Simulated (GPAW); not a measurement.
## YCoC (P4/mmm): the C K absorption edge

What does one-electron theory with a core hole give for the C K edge of YCoC (P4/mmm)?

Main program and level: GPAW 26.7.0; X-ray absorption from dipole matrix elements to empty bands, plane-wave PAW LDA.

## Step 1: The starting structure

It takes space group P4/mmm (No. 123, tetragonal). The conventional cell has a = 3.568 Å, b = 3.568 Å, c = 3.619 Å, α = 90.00°, β = 90.00°, γ = 90.00°. Nearest to Y lie 4 C at 2.52 Å. Co has 2 C at 1.81 Å nearest. C has 2 Co at 1.81 Å and 4 Y at 2.52 Å nearest. Farther neighbours are not listed.

Coordinates:

```cif
data_structure
_symmetry_space_group_name_H-M 'P4/mmm'
_symmetry_Int_Tables_number 123
_cell_length_a 3.5679
_cell_length_b 3.5679
_cell_length_c 3.6191
_cell_angle_alpha 90.000
_cell_angle_beta 90.000
_cell_angle_gamma 90.000
_cell_volume 46.07
loop_
_atom_site_label
_atom_site_type_symbol
_atom_site_symmetry_multiplicity
_atom_site_Wyckoff_symbol
_atom_site_fract_x
_atom_site_fract_y
_atom_site_fract_z
_atom_site_occupancy
Y1 Y 1 a 0.00000 0.00000 0.00000 1
Co1 Co 1 d 0.50000 0.50000 0.50000 1
C1 C 1 c 0.50000 0.50000 0.00000 1
```

## Step 2: The field without a hole

A plain self-consistent run shows whether there is a gap and which moments survive; both decide the set-up of the core-hole run.

The input, scf.py:

```python
import numpy as np
from ase import Atoms
from ase.parallel import parprint, paropen
from gpaw import GPAW, PW, FermiDirac, Mixer, MixerDif, setup_paths
from gpaw.test import gen
setup_paths.insert(0, '.')
gen('C', name='nch1s', xcname='LDA', corehole=(1, 0, 0), write_xml=True)
from gpaw.mpi import world
world.barrier()

atoms = Atoms('YCoC',
    cell=[[3.567933, 0, 0],
     [0, 3.567933, 0],
     [0, 0, 3.619114]],
    scaled_positions=[[0, 0, 0],
     [0.5, 0.5, 0.5],
     [0.5, 0.5, 0]],
    magmoms=[0.0, 3.0, 0.0],
    pbc=True)
atoms.calc = calc = GPAW(legacy_gpaw=True, mode=PW(430, force_complex_dtype=True), xc='LDA', setups={2: 'nch1s'},
    kpts={'size': (7, 7, 7), 'gamma': True}, occupations=FermiDirac(0.05),
    charge=0, mixer=MixerDif(0.05, 8, 50), maxiter=150,
    convergence={'density': 0.0001, 'eigenstates': 1e-6}, txt='scf.txt')
energy = atoms.get_potential_energy() + calc.get_reference_energy()
ef = calc.get_fermi_level()
out = dict(energy=energy, fermi=ef, forces=atoms.get_forces().tolist(), magmoms=atoms.get_magnetic_moments().tolist())
parprint(f'all-electron energy {energy:.4f} eV, Fermi level {ef:.4f} eV')
ev = np.array([[calc.get_eigenvalues(k, s) for k in range(len(calc.get_ibz_k_points()))] for s in range(calc.get_number_of_spins())])
out['homo'], out['lumo'], out['counts'] = ev[ev < ef].max(), ev[ev > ef].min(), sorted(set((ev < ef).sum((0, 2)).tolist()))
out['filled'] = (ev[:, 0] < ef).sum(1).tolist()
import json
with paropen('out.json', 'w') as f:
    json.dump(out, f)
```

Started as:

```console
OMP_NUM_THREADS=1 mpirun -n 4 gpaw python scf.py
```

Numbers of over 12 decimals in the logs are rounded to 6 here.

The program printed:

```text
Input parameters:
  convergence: {density: 0.0001,
                eigenstates: 1e-06}
  kpts: {gamma: True,
         size: (7, 7, 7)}
  maxiter: 150
  mixer: {backend: pulay,
          beta: 0.05,
          method: difference,
          nmaxold: 8,
          weight: 50}
  mode: {ecut: 430.0,
         force_complex_dtype: True,
         name: pw}
  occupations: {fixmagmom: False,
                name: fermi-dirac,
                width: 0.05}
  setups: {2: nch1s}

Initialize ...

[... PAW data sets ...]

Reference energy: -130844.955674  # eV

Spin-polarized calculation.
Initial magnetic moment: 3.000000

[... convergence settings ...]
Symmetries present (total): 16
  [... symmetry matrices ...]

343 k-points: 7 x 7 x 7 Monkhorst-Pack grid
40 k-points in the irreducible part of the Brillouin zone
       k-points in crystal coordinates                weights
   0:     0.00000000    0.00000000    0.00000000          1/343
   1:     0.00000000    0.00000000    0.14285714          2/343
   2:     0.00000000    0.00000000    0.28571429          2/343
   3:     0.00000000    0.00000000    0.42857143          2/343
   4:     0.14285714    0.00000000    0.00000000          4/343
   5:     0.14285714    0.00000000    0.14285714          8/343
   6:     0.14285714    0.00000000    0.28571429          8/343
   7:     0.14285714    0.00000000    0.42857143          8/343
   8:     0.14285714    0.14285714    0.00000000          4/343
   9:     0.14285714    0.14285714    0.14285714          8/343
          ...
  39:     0.42857143    0.42857143    0.42857143          8/343

Wave functions: Plane wave expansion
  Cutoff energy: 430.000 eV
  Number of coefficients (min, max): 916, 948
  Pulay-stress correction: 0.000000 eV/Ang^3 (de/decut=0.000000)
  Using FFTW library
  Wavefunction extrapolation:
    Improved wavefunction reuse through dual PAW basis

Occupation numbers: Fermi-Dirac:
  width: 0.0500  # eV

Eigensolver
   Davidson(niter=2)

Densities:
  Coarse grid: 18*18*18 grid
  Fine grid: 36*36*36 grid
  Total Charge: 0.000000

Density mixing:
  Method: difference
  Backend: pulay
  Linear mixing parameter: 0.05
  old densities: 8
  Width of damping distribution: 1.1
  Damping of long wavelength oscillations: 50

[... Hamiltonian set-up ...]
Number of atoms: 3
Number of atomic orbitals: 26
Number of bands in calculation: 21
Number of valence electrons: 24
Bands to converge: occupied

... initialized

Initializing position-dependent things.

Density initialized from atomic densities
Creating initial wave functions:
  21 bands from LCAO basis set

Positions:
   0 Y      0.000000    0.000000    0.000000    ( 0.0000,  0.0000,  0.0000)
   1 Co     1.783967    1.783967    1.809557    ( 0.0000,  0.0000,  3.0000)
   2 C      1.783967    1.783967    0.000000    ( 0.0000,  0.0000,  0.0000)

Unit cell:
           periodic     x           y           z      points  spacing
  1. axis:    yes    3.567933    0.000000    0.000000    18     0.1982
  2. axis:    yes    0.000000    3.567933    0.000000    18     0.1982
  3. axis:    yes    0.000000    0.000000    3.619114    18     0.2011

  Lengths:   3.567933   3.567933   3.619114
  Angles:   90.000000  90.000000  90.000000

Effective grid spacing dv^(1/3) = 0.1992

iter:   1   -26.904068                   +3.0083
iter:   2   -26.620450   -0.87  -0.99    +2.0713
iter:   3   -25.663289   -1.02  -1.07    +0.6916
iter:   4   -25.512745   -1.22  -1.36    +0.2611
iter:   5   -25.512919   -2.42  -1.55    +0.2246
iter:   6   -25.424092   -1.80  -1.56    +0.1322
iter:   7   -25.419543   -2.71  -1.93    +0.0668
iter:   8   -25.420102c  -3.41  -2.16    +0.0293
iter:   9   -25.428592c  -2.60  -2.16    -0.0058
iter:  10   -25.420138c  -3.20  -2.23    -0.0026
iter:  11   -25.419897c  -4.56  -2.70    -0.0004
iter:  12   -25.419865c  -4.29  -2.93    -0.0005
iter:  13   -25.419702c  -4.81  -3.18    -0.0004
iter:  14   -25.419674c  -5.62  -3.50    -0.0002
iter:  15   -25.419661c  -6.35c -3.98    -0.0001
iter:  16   -25.419653c  -6.42c -4.06c   -0.0000

Converged after 16 iterations.

Dipole moment: (-0.000000, -0.000000, -0.000000) |e|*Ang

Total magnetic moment: (0.000000, 0.000000, -0.000011)
Local magnetic moments:
   0 Y  ( 0.000000,  0.000000,  0.000001)
   1 Co ( 0.000000,  0.000000, -0.000018)
   2 C  ( 0.000000,  0.000000, -0.000000)

Energy contributions relative to reference atoms: (reference = -130844.955674)

Kinetic:        +11.879203
Potential:      -11.866524
External:        +0.000000
XC:             -25.466469
Entropy (-ST):   -0.011102
Local:           +0.039688
SIC:             +0.000000
--------------------------
Free energy:    -25.425204
Extrapolated:   -25.419653

Spin contamination: 0.000007 electrons
Showing only first 2 kpts
                      Up                     Down
 Kpt  Band  Eigenvalues  Occupancy  Eigenvalues  Occupancy
  0    10      7.03360    1.00000      7.03359    1.00000
  0    11      7.26994    0.99987      7.26994    0.99987
  0    12      7.26994    0.99987      7.26994    0.99987
  0    13      8.58675    0.00000      8.58675    0.00000

  1    10      7.06403    1.00000      7.06402    1.00000
  1    11      7.92794    0.01506      7.92793    0.01506
  1    12      7.92794    0.01506      7.92793    0.01506
  1    13      9.10489    0.00000      9.10488    0.00000

Fermi level: 7.71891

No gap
No difference between direct/indirect transitions

Forces in eV/Ang:
  0 Y     0.00000    0.00000    0.00000
  1 Co   -0.00000    0.00000    0.00000
  2 C    -0.00000   -0.00000    0.00000
Scalar-relativistic atomic LDA calculation for C (Carbon, Z=6)
Core hole in 1s state (1s occupation: 2.0)
300 radial gridpoints.
|------------------------------------------------|
|------------------------------------------------|
[... the atom generator's iteration count ...]

Energy contributions:
-------------------------
Kinetic:      +37.233774
XC:            -4.729621
Potential:    -69.944456
-------------------------
Total:        -37.440303

state      eigenvalue         ekin         rmax
-----------------------------------------------
1s^2.0 :    -9.951671    15.733548        0.175
2s^2.0 :    -0.501207     1.649369        1.216
2p^2.0 :    -0.198967     1.233970        1.191
-----------------------------------------------
(units: Bohr and Hartree)

Generating PAW setup
Kinetic energy of the core from tauc = 31.481335
Cutoffs:
rc(s)=1.200
rc(p)=1.200
rc(d)=1.200
rc(vbar)=1.080
rc(comp)=1.200
rc(nct)=1.200

Kinetic energy of the core states: 31.467096
Charge: 0.0
Core electrons: 2.0
Valence electrons: 4.0
Pseudo-core charge: 0.032813
Shape function alpha=6.944
Pseudo-electron charge 4.032078
state    eigenvalue         norm
--------------------------------
2s(2) :    -0.501207     1.045313
*s    :     0.498793
2p(2) :    -0.198967     0.954320
*p    :     0.801033
*d    :     0.000000
--------------------------------

Diagonalizing with gridspacing h=0.050

state   all-electron     PAW
-------------------------------
2s:      -0.501207    -0.501829
2p:      -0.198967    -0.199729
*d:                    0.045938
*f:                    0.074849
-------------------------------
all-electron energy -130870.3753 eV, Fermi level 7.7189 eV
```

Elapsed: 10 s, on 4 MPI ranks of Intel Xeon Platinum 8559C (Emerald Rapids), shared host; peak memory 0.21 GiB; 40 s of CPU time.

The mesh shows no gap, so the system is treated as a metal and the core electron is put at the Fermi level (neutral cell).

## Step 3: Spectrum without a core hole, C atom 3

This cheap baseline ignores the attraction of the hole: it shows the absorber's empty states as they are in the ground state. The data set with a hole of occupation 0 only carries the core orbital.

The absorber has 2 Co at 1.81 Å (linear, site symmetry 4/mmm).

The input, xas.py:

```python
import numpy as np
from ase import Atoms
from ase.parallel import parprint, paropen
from gpaw import GPAW, PW, FermiDirac, Mixer, MixerDif, setup_paths
from gpaw.test import gen
setup_paths.insert(0, '.')
gen('C', name='nch1s', xcname='LDA', corehole=(1, 0, 0), write_xml=True)
from gpaw.mpi import world
world.barrier()

atoms = Atoms('YCoC',
    cell=[[3.567933, 0, 0],
     [0, 3.567933, 0],
     [0, 0, 3.619114]],
    scaled_positions=[[0, 0, 0],
     [0.5, 0.5, 0.5],
     [0.5, 0.5, 0]],
    magmoms=[0.0, 3.0, 0.0],
    pbc=True)
atoms.calc = calc = GPAW(legacy_gpaw=True, mode=PW(430, force_complex_dtype=True), xc='LDA', setups={2: 'nch1s'},
    kpts={'size': (10, 10, 9), 'gamma': True}, occupations=FermiDirac(0.1),
    charge=0, mixer=MixerDif(0.05, 8, 50), maxiter=150,
    convergence={'density': 0.0001, 'eigenstates': 1e-6}, txt='scf.txt')
energy = atoms.get_potential_energy() + calc.get_reference_energy()
ef = calc.get_fermi_level()
out = dict(energy=energy, fermi=ef, forces=atoms.get_forces().tolist(), magmoms=atoms.get_magnetic_moments().tolist())
parprint(f'all-electron energy {energy:.4f} eV, Fermi level {ef:.4f} eV')
ev = np.array([[calc.get_eigenvalues(k, s) for k in range(len(calc.get_ibz_k_points()))] for s in range(calc.get_number_of_spins())])
out['homo'], out['lumo'], out['counts'] = ev[ev < ef].max(), ev[ev > ef].min(), sorted(set((ev < ef).sum((0, 2)).tolist()))
out['filled'] = (ev[:, 0] < ef).sum(1).tolist()

from ase.units import Ha
from gpaw.xas import dipole_matrix_elements
nb = int(calc.get_number_of_electrons() / 2) + 41
top = nb
nscf = calc.fixed_density(kpts={'size': (6, 6, 6), 'gamma': True},
    convergence={'eigenstates': 1.0}, txt='nscf.txt')
nscf.diagonalize_full_hamiltonian(nbands=nb)
cell = atoms.cell.array
ops = [cell.T @ U.T @ np.linalg.inv(cell.T) for U in nscf.wfs.kd.symmetry.op_scc]
E = np.arange(-25, 34, 0.1)
fwhm = np.interp(E, [4, 25], [0.9, 3.5])
Y, X, zero, highest = 0, 0, 1e9, 1e9
for spin in range(nscf.get_number_of_spins()):
    wfs = nscf.wfs
    mine = wfs.bd.get_slice()  # this rank's bands
    A = dipole_matrix_elements(wfs.setups[2])
    eps = np.zeros((wfs.kd.nibzkpts, nb))
    d = np.zeros((3, A.shape[1], wfs.kd.nibzkpts, nb), complex)
    for kpt in wfs.kpt_u:
        if kpt.s == spin and 2 in kpt.P_ani:
            eps[kpt.k, mine] = kpt.eps_n * Ha
            d[:, :, kpt.k, mine] = (kpt.weight * wfs.nspins / 2) ** 0.5 * np.inner(A, kpt.P_ani[2])
    world.sum(eps)
    world.sum(d)
    T = np.einsum('amkn,bmkn->abkn', d, d.conj()).real
    T = sum(np.einsum('ai,ijkn,bj->abkn', R, T, R) for R in ops) / len(ops)
    empty = eps > ef
    zero, highest = min(zero, eps[empty].min()), min(highest, eps[:, top - 1].min())
    lines = [(eps, T, empty)] if spin == 0 else lines + [(eps, T, empty)]
for eps, T, empty in lines:
    f = np.einsum('aakn->akn', T).reshape(3, -1)
    x = eps.ravel() - zero
    w = np.interp(x, E, fwhm) / 2.35482
    g = np.exp(-0.5 * ((E[:, None] - x) / w) ** 2) / (w * (2 * np.pi) ** 0.5)
    Y = Y + (f * empty.ravel()) @ g.T
    X = X + (f * ~empty.ravel()) @ g.T
out.update(E=E.round(2).tolist(), xas=Y.tolist(), xes=X.tolist(), zero=zero, valid=highest - zero, nk=len(eps), nb=nb)
for i in range(0, len(E), 10):
    parprint(f'{E[i]:7.2f}', *(f'{v:10.3e}' for v in Y[:, i]))
import json
with paropen('out.json', 'w') as f:
    json.dump(out, f)
```

Started as:

```console
OMP_NUM_THREADS=1 mpirun -n 4 gpaw python xas.py
```

The program printed:

```text
Input parameters:
  convergence: {density: 0.0001,
                eigenstates: 1e-06}
  kpts: {gamma: True,
         size: (10, 10, 9)}
  maxiter: 150
  mixer: {backend: pulay,
          beta: 0.05,
          method: difference,
          nmaxold: 8,
          weight: 50}
  mode: {ecut: 430.0,
         force_complex_dtype: True,
         name: pw}
  occupations: {fixmagmom: False,
                name: fermi-dirac,
[...]
2s:      -0.501207    -0.501829
2p:      -0.198967    -0.199729
*d:                    0.045938
*f:                    0.074849
-------------------------------
all-electron energy -130870.3532 eV, Fermi level 7.7156 eV
 -25.00 3.389e-251 3.389e-251 3.566e-251
 -24.00 1.919e-241 1.919e-241 1.966e-241
 -23.00 6.918e-232 6.918e-232 6.900e-232
 -22.00 1.588e-222 1.588e-222 1.543e-222
[...]
32.00  3.858e-04  3.858e-04  4.126e-04
  33.00  3.799e-04  3.799e-04  4.362e-04
[key lines of the parts left out:]
Converged after 26 iterations.
Dipole moment: (-0.000000, 0.000000, 0.000000) |e|*Ang
Free energy:    -25.434160
Fermi level: 7.71557
```

Run time: 55 s. Hardware: 4 MPI ranks; peak memory 0.34 GiB.

The C K spectrum, C atom 3, no core hole (energy from the lowest empty level; intensity scaled to a mean of 1 over the first 20 eV; polarised curves are means over the symmetry-equivalent atoms):

```tsv
E (eV)	isotropic	ε ⊥ c	ε ∥ c
-2.0	0.00	0.00	0.00
-1.4	0.00	0.00	0.00
-0.8	0.02	0.02	0.00
-0.2	0.25	0.35	0.06
0.4	0.93	1.32	0.14
1.0	1.26	1.79	0.18
1.6	1.13	1.56	0.28
2.2	0.76	1.01	0.26
2.8	0.64	0.80	0.32
3.4	0.73	0.91	0.35
4.0	0.94	0.97	0.87
4.6	1.41	0.90	2.43
5.2	1.63	1.10	2.70
5.8	1.14	1.12	1.16
6.4	0.79	0.89	0.59
7.0	0.98	1.23	0.50
7.6	1.38	1.85	0.44
8.2	1.60	2.21	0.38
8.8	1.57	2.17	0.37
9.4	1.58	2.12	0.51
10.0	1.66	2.04	0.92
10.6	1.71	1.85	1.42
11.2	1.63	1.57	1.75
11.8	1.45	1.22	1.90
12.4	1.23	0.94	1.82
13.0	1.01	0.77	1.51
13.6	0.79	0.64	1.09
14.2	0.58	0.51	0.73
14.8	0.44	0.42	0.47
15.4	0.35	0.36	0.33
16.0	0.31	0.33	0.28
16.6	0.31	0.30	0.33
17.2	0.36	0.27	0.53
17.8	0.47	0.27	0.86
18.4	0.63	0.31	1.27
19.0	0.79	0.38	1.60
19.6	0.89	0.48	1.72
20.2	0.94	0.61	1.61
20.8	0.98	0.77	1.38
21.4	1.02	0.95	1.16
22.0	1.05	1.09	0.98
22.6	1.07	1.17	0.85
23.2	1.04	1.18	0.75
23.8	0.97	1.12	0.66
24.4	0.88	1.03	0.59
25.0	0.81	0.95	0.53
25.6	0.75	0.89	0.47
26.2	0.70	0.84	0.43
26.8	0.67	0.80	0.41
27.4	0.64	0.75	0.41
28.0	0.62	0.71	0.43
28.6	0.61	0.68	0.47
29.2	0.62	0.67	0.52
29.8	0.65	0.68	0.58
30.4	0.67	0.69	0.64
31.0	0.69	0.70	0.68
31.6	0.71	0.70	0.72
```

Main maxima below 24 eV (height): 0.9 eV (1.26), 5.1 eV (1.64), 8.3 eV (1.60), 10.6 eV (1.71) and 22.5 eV (1.07). A K edge sees empty p states; the first features are C p mixed into the empty d states of the Co neighbours, and the broad ones above probably into the cations' higher empty bands.

The same matrix elements for filled bands give the C K emission of C atom 3 (ground-state approximation; energy from the lowest empty level, largest value 1):

```tsv
E (eV)	emission
-24.00	0.00
-23.25	0.00
-22.50	0.00
-21.75	0.01
-21.00	0.00
-20.25	0.00
-19.50	0.00
-18.75	0.00
-18.00	0.00
-17.25	0.00
-16.50	0.00
-15.75	0.00
-15.00	0.00
-14.25	0.00
-13.50	0.00
-12.75	0.00
-12.00	0.00
-11.25	0.00
-10.50	0.01
-9.75	0.01
-9.00	0.00
-8.25	0.00
-7.50	0.00
-6.75	0.00
-6.00	0.06
-5.25	0.26
-4.50	0.68
-3.75	0.79
-3.00	0.97
-2.25	0.67
-1.50	0.38
-0.75	0.37
0.00	0.23
0.75	0.01
1.50	0.00
2.25	0.00
3.00	0.00
```

Emission maxima: -2.8 eV (1.00).

## Step 4: Reference energy of the supercell

The photon energy needs a difference of total energies, so the cell and mesh of the coming hole run are first run without a hole.

Changes to scf.py since step 2:

```diff
@@ -10,13 +10,22 @@
 
-atoms = Atoms('YCoC',
-    cell=[[3.567933, 0, 0],
-     [0, 3.567933, 0],
-     [0, 0, 3.619114]],
+atoms = Atoms('Y4Co4C4',
+    cell=[[3.567933, 3.567933, 3.619114],
+     [-3.567933, 3.567933, -3.619114],
+     [-3.567933, 3.567933, 3.619114]],
     scaled_positions=[[0, 0, 0],
+     [0.5, 0.5, 0],
+     [0, 0.5, 0.5],
+     [0.5, 0, 0.5],
+     [0.5, 0, 0],
+     [0, 0.5, 0],
      [0.5, 0.5, 0.5],
-     [0.5, 0.5, 0]],
-    magmoms=[0.0, 3.0, 0.0],
+     [0, 0, 0.5],
+     [0.5, 0.25, 0.75],
+     [0, 0.75, 0.75],
+     [0.5, 0.75, 0.25],
+     [0, 0.25, 0.25]],
+    magmoms=[0.0, 0.0, 0.0, 0.0, 3.0, 3.0, 3.0, 3.0, 0.0, 0.0, 0.0, 0.0],
     pbc=True)
-atoms.calc = calc = GPAW(legacy_gpaw=True, mode=PW(430, force_complex_dtype=True), xc='LDA', setups={2: 'nch1s'},
-    kpts={'size': (7, 7, 7), 'gamma': True}, occupations=FermiDirac(0.05),
+atoms.calc = calc = GPAW(legacy_gpaw=True, mode=PW(430, force_complex_dtype=True), xc='LDA', setups={8: 'nch1s'},
+    kpts={'size': (3, 3, 3), 'gamma': True}, occupations=FermiDirac(0.1),
     charge=0, mixer=MixerDif(0.05, 8, 50), maxiter=150,
```

Started as:

```console
OMP_NUM_THREADS=1 mpirun -n 4 gpaw python scf.py
```

The program printed:

```text
Input parameters:
  convergence: {density: 0.0001,
                eigenstates: 1e-06}
  kpts: {gamma: True,
         size: (3, 3, 3)}
  maxiter: 150
  mixer: {backend: pulay,
          beta: 0.05,
          method: difference,
          nmaxold: 8,
          weight: 50}
  mode: {ecut: 430.0,
         force_complex_dtype: True,
         name: pw}
  occupations: {fixmagmom: False,
                name: fermi-dirac,
[...]
2s(2) :    -0.501207     1.045313
*s    :     0.498793
2p(2) :    -0.198967     0.954320
*p    :     0.801033
*d    :     0.000000
--------------------------------

Diagonalizing with gridspacing h=0.050

state   all-electron     PAW
-------------------------------
2s:      -0.501207    -0.501829
2p:      -0.198967    -0.199729
*d:                    0.045938
*f:                    0.074849
-------------------------------
all-electron energy -523481.3801 eV, Fermi level 7.6578 eV
[key lines of the parts left out:]
Converged after 20 iterations.
Dipole moment: (0.000000, 0.000000, 0.000000) |e|*Ang
Free energy:   -101.706974
Fermi level: 7.65779
```

Run time: 34 s. Hardware: 4 MPI ranks; peak memory 0.4 GiB; 2.2 min of CPU time.

Reference energy: -523481.380 eV with the cores included.

[end of part 1 of 2]

[Banner, clock and machine lines of the logs are left out without a mark of their own.]

[Logs are printed without paths, hosts, clocks, repeated set-up lines and the standing remarks that a program may print on its own settings, such as how far it seeks lower states.]

[Hosts, paths, dates, database ids (printed as entryN), source tags and the programs' standing remarks are cut or masked in the printed files.]

[Lists of maxima count a maximum above −3 eV only where it reaches 4 % of the highest in the window and stands out from its surroundings by 2 % of it (1.5 % where it reaches 55 %); shoulders and weaker maxima are passed over, and of the rest the first, up to two pre-edge ones and the few strongest are named.]
